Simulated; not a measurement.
# B (R-3m): the host for defect calculations

Before any defect goes in: B (R-3m) at rest, and how it screens a charge.

Program: an electronic-structure code. Level of theory: plane-wave PAW DFPT, PBEsol; dielectric tensors, Born charges and zone-centre modes of the host; PAW set soft_1, in the first sound run; inputs show where later runs differ. Results are calculated unless marked as measured.

Report form: the programs' logs are mostly left out.

**1. The starting structure**

It takes space group R-3m (No. 166, trigonal). Conventional cell: a = 4.876 Å, b = 4.876 Å, c = 12.499 Å, α = 90.00°, β = 90.00°, γ = 120.00°. Nearest to B lie 6 B at 1.67 to 1.79 Å. Nearest to B lie 5 B at 1.77 to 1.79 Å.

**2. Dielectric tensors of the host**

The response to a uniform electric field gives the electronic dielectric tensor.

Input file eps/input.yaml:

```yaml
crystal:
  lattice:
    - [2.4381439251, 1.4076630515, 4.1664330857]
    - [-2.4381439251, 1.4076630515, 4.1664330857]
    - [0.0, -2.8153261029, 4.1664330857]
  atoms:
    - { symbol: B, position: [0.010617143, 0.6538230172, 0.010617143] }
    - { symbol: B, position: [0.010617143, 0.010617143, 0.6538230172] }
    - { symbol: B, position: [0.6538230172, 0.010617143, 0.010617143] }
    - { symbol: B, position: [0.3461769828, 0.989382857, 0.989382857] }
    - { symbol: B, position: [0.989382857, 0.3461769828, 0.989382857] }
    - { symbol: B, position: [0.989382857, 0.989382857, 0.3461769828] }
    - { symbol: B, position: [0.2215883464, 0.6298081194, 0.2215883464] }
    - { symbol: B, position: [0.2215883464, 0.2215883464, 0.6298081194] }
    - { symbol: B, position: [0.6298081194, 0.2215883464, 0.2215883464] }
    - { symbol: B, position: [0.3701918806, 0.7784116536, 0.7784116536] }
    - { symbol: B, position: [0.7784116536, 0.3701918806, 0.7784116536] }
    - { symbol: B, position: [0.7784116536, 0.7784116536, 0.3701918806] }
basis:
  ecutwfc: 420
hamiltonian:
  xc: pbesol
  pseudopotentials: { kind: paw, paw: { folder: soft_1 }, xc_functional: pbe }
kpoints:
  mp_grid: { grid: [6, 6, 6] }
scf:
  occupations: { method: fixed }
  max_iter: 100
phonons:
  method: dfpt
  dielectric: true
  rigid_motions: translations
```

On the command line:

```bash
$ dft run input.yaml --threads 4 --pin off --max-ram 7536MiB --backend cpu --events-out ev --progress --plain --runs-dir out
```

Run time: 78 s. Hardware: 4 threads of Arm Neoverse V1, shared host; peak memory 1.4 GiB.

Electronic dielectric tensor:

```
10.40  0.00  0.00
 0.00 10.40  0.00
 0.00  0.00  7.74
```

Static dielectric tensor:

```
10.57  0.00  0.00
 0.00 10.57  0.00
 0.00  0.00  7.78
```

The principal values of the electronic dielectric tensor are 7.74, 10.40 and 10.40. The principal values of the static dielectric tensor are 7.78, 10.57 and 10.57.

**3. Primitive cell on a dense mesh**

A dense mesh gives the host's converged energy, against which the supercell's sampling is tested.

This step: plane-wave PAW DFT, PBEsol; single point of the host's primitive cell on a dense mesh; PAW set soft_1.

dense/input.yaml, as its differences from eps/input.yaml of step 2:

```diff
@@ -20,2 +20,3 @@
   ecutwfc: 420
+  xc_grid: 2
 hamiltonian:
@@ -24,9 +25,5 @@
 kpoints:
-  mp_grid: { grid: [6, 6, 6] }
+  mp_grid: { grid: [7, 7, 7] }
 scf:
-  occupations: { method: fixed }
-  max_iter: 100
-phonons:
-  method: dfpt
-  dielectric: true
-  rigid_motions: translations
+  occupations: { method: fermi_dirac, width: 0.01 }
+  max_iter: 80
```

Run time: 2 s. Hardware: 4 threads; peak memory 0.4 GiB.

**4. Self-consistent run**

This step: plane-wave PAW DFT, PBEsol; single point of the defect-free supercell, a test of its k-points; PAW set soft_1.

System of this step: B (R-3m). The cell holds 96 atoms: 96 B. Cell: a = 10.057 Å, b = 10.057 Å, c = 10.057 Å, α = 58.0°, β = 58.0°, γ = 58.0°.

Input file pristine.sampling/input.yaml:

```yaml
crystal:
  lattice:
    - [4.8762878501, 2.8153261029, 8.3328661714]
    - [-4.8762878501, 2.8153261029, 8.3328661714]
    - [0.0, -5.6306522058, 8.3328661714]
  atoms:
    - { symbol: B, position: [0.0053085715, 0.3269115086, 0.0053085715] }
    - { symbol: B, position: [0.0053085715, 0.0053085715, 0.3269115086] }
    - { symbol: B, position: [0.3269115086, 0.0053085715, 0.0053085715] }
    - { symbol: B, position: [0.1730884914, 0.4946914285, 0.4946914285] }
    - { symbol: B, position: [0.4946914285, 0.1730884914, 0.4946914285] }
    - { symbol: B, position: [0.4946914285, 0.4946914285, 0.1730884914] }
    - { symbol: B, position: [0.1107941732, 0.3149040597, 0.1107941732] }
    - { symbol: B, position: [0.1107941732, 0.1107941732, 0.3149040597] }
    - { symbol: B, position: [0.3149040597, 0.1107941732, 0.1107941732] }
    - { symbol: B, position: [0.1850959403, 0.3892058268, 0.3892058268] }
    - { symbol: B, position: [0.3892058268, 0.1850959403, 0.3892058268] }
    - { symbol: B, position: [0.3892058268, 0.3892058268, 0.1850959403] }
    - { symbol: B, position: [0.0053085715, 0.3269115086, 0.5053085715] }
    - { symbol: B, position: [0.0053085715, 0.0053085715, 0.8269115086] }
    - { symbol: B, position: [0.3269115086, 0.0053085715, 0.5053085715] }
    - { symbol: B, position: [0.1730884914, 0.4946914285, 0.9946914285] }
    - { symbol: B, position: [0.4946914285, 0.1730884914, 0.9946914285] }
    - { symbol: B, position: [0.4946914285, 0.4946914285, 0.6730884914] }
    - { symbol: B, position: [0.1107941732, 0.3149040597, 0.6107941732] }
    - { symbol: B, position: [0.1107941732, 0.1107941732, 0.8149040597] }
    - { symbol: B, position: [0.3149040597, 0.1107941732, 0.6107941732] }
    - { symbol: B, position: [0.1850959403, 0.3892058268, 0.8892058268] }
    - { symbol: B, position: [0.3892058268, 0.1850959403, 0.8892058268] }
    - { symbol: B, position: [0.3892058268, 0.3892058268, 0.6850959403] }
    - { symbol: B, position: [0.0053085715, 0.8269115086, 0.0053085715] }
    - { symbol: B, position: [0.0053085715, 0.5053085715, 0.3269115086] }
    - { symbol: B, position: [0.3269115086, 0.5053085715, 0.0053085715] }
    - { symbol: B, position: [0.1730884914, 0.9946914285, 0.4946914285] }
    - { symbol: B, position: [0.4946914285, 0.6730884914, 0.4946914285] }
    - { symbol: B, position: [0.4946914285, 0.9946914285, 0.1730884914] }
[... 60 atom lines left out ...]
    - { symbol: B, position: [0.6107941732, 0.8149040597, 0.6107941732] }
    - { symbol: B, position: [0.6107941732, 0.6107941732, 0.8149040597] }
    - { symbol: B, position: [0.8149040597, 0.6107941732, 0.6107941732] }
    - { symbol: B, position: [0.6850959403, 0.8892058268, 0.8892058268] }
    - { symbol: B, position: [0.8892058268, 0.6850959403, 0.8892058268] }
    - { symbol: B, position: [0.8892058268, 0.8892058268, 0.6850959403] }
basis:
  ecutwfc: 420
  xc_grid: 2
hamiltonian:
  xc: pbesol
  pseudopotentials: { kind: paw, paw: { folder: soft_1 }, xc_functional: pbe }
kpoints:
  mp_grid: { grid: [1, 1, 1], shift: [0.25, 0.25, 0.25] }
scf:
  occupations: { method: fermi_dirac, width: 0.01 }
  max_iter: 80
```

It took 7 s on 4 threads; peak memory 1.4 GiB.

Numbers from this step:

| Item | Value |
| --- | --- |
| energy over dense mesh | 0.009302 eV/atom |

**5. Defect free supercell relaxed from its symmetric sites**

This cell, the one that will hold the defects, is built from the relaxed host. Its coarser k-points can move the atoms a little, so it is relaxed from the symmetric sites, as the reference for the test of stability.

This step: plane-wave PAW DFT, PBEsol; relaxation of the defect-free supercell from its symmetric sites; PAW set soft_1.

pristine.symmetric/input.yaml, as its differences from pristine.sampling/input.yaml of step 4:

```diff
@@ -54 +54,12 @@
   max_iter: 80
+output:
+  forces: true
+relax:
+  f_tol: 0.01
+  max_steps: 60
+  escape_saddle: false
+checkpoint:
+  write: "../pristine.symmetric.run"
+  compress: false
+  write_wavefunctions: false
+  write_every: 100000
```

It took 19 s on 4 threads; peak memory 1.4 GiB; 74 s of CPU time.

Relaxation path:

```tsv
step	energy less that of the first step (eV)	largest force component (eV/Å)
1	0.0000	0.2037
2	-0.0370	0.1175
3	-0.0552	0.0131
4	-0.0553	0.0059
```

Forces are held to the 96 operations that the run works with; a distortion that breaks them can't arise in this run.

The relaxation ends 0.6 meV an atom lower, with a largest force component of 0.0059 eV/Å.

**6. Defect free supercell relaxed from displaced atoms**

This step: plane-wave PAW DFT, PBEsol; relaxation of the defect-free supercell from random displacements, a test of the host's stability; PAW set soft_1.

pristine.rattled/input.yaml, as its differences from pristine.symmetric/input.yaml of step 5:

```diff
@@ -58,6 +58,6 @@
   f_tol: 0.01
-  max_steps: 60
-  escape_saddle: false
+  max_steps: 120
+  random_displacement: { amplitude: 0.08, seed: 5746 }
 checkpoint:
-  write: "../pristine.symmetric.run"
+  write: "../pristine.rattled.run"
   compress: false
```

Elapsed: 32 s, on 4 threads; peak memory 1.3 GiB.

Relaxation path:

```tsv
step	energy less that of the first step (eV)	largest force component (eV/Å)
1	0.0000	3.2649
2	-4.8973	1.6593
3	-6.9592	0.1744
4	-6.9830	0.0269
5	-6.9839	0.0076
```

The relaxation ends 73 meV an atom lower than the displaced start, with a largest force component of 0.0076 eV/Å.

**7. Summary of results**

```json
{
  "electronic dielectric constant": "principal values (7.74, 10.40, 10.40)",
  "static dielectric constant": "principal values (7.78, 10.57, 10.57)",
  "gap on the k-mesh of the response run (PBEsol)": "1.34 eV",
  "supercell relaxed in its symmetry less the displaced and relaxed one": "0.000 eV",
  "energy an atom at one point at (¼, ¼, ¼) less that on the dense mesh": "0.009 eV"
}
```

In words: Step 5: From the first step to the last the energy fell by 0.055 eV, and the largest move was 0.007 Å (B14 and 47 other atoms alike). Step 6: The energy fell by 6.984 eV from the randomly displaced start; against the sites as typed, B87 ends farthest off, by 0.01 Å. The displaced cell ends within 0.01 eV of the symmetric one relaxed in its symmetry, so no lower structure shows in this supercell. The k-mesh can miss the band edges, so this gap is an upper bound at this level. All at zero temperature.

[Logs are printed without paths, hosts, clocks, repeated set-up lines and the standing remarks that a program may print on its own settings, such as how far it seeks lower states.]

[Hosts, paths, dates, database ids (printed as entryN), source tags and the programs' standing remarks are cut or masked in the printed files.]

[Runs of the host that timed out are not shown.]

[For some hosts the program warned that the k-mesh of the response run may be too coarse for force constants and the static dielectric constant; such warnings are not always shown.]

[The program warned that the k-mesh of a response run behind this text may be too coarse: force constants, and the static dielectric constant and all else formed from them, are not shown converged.]
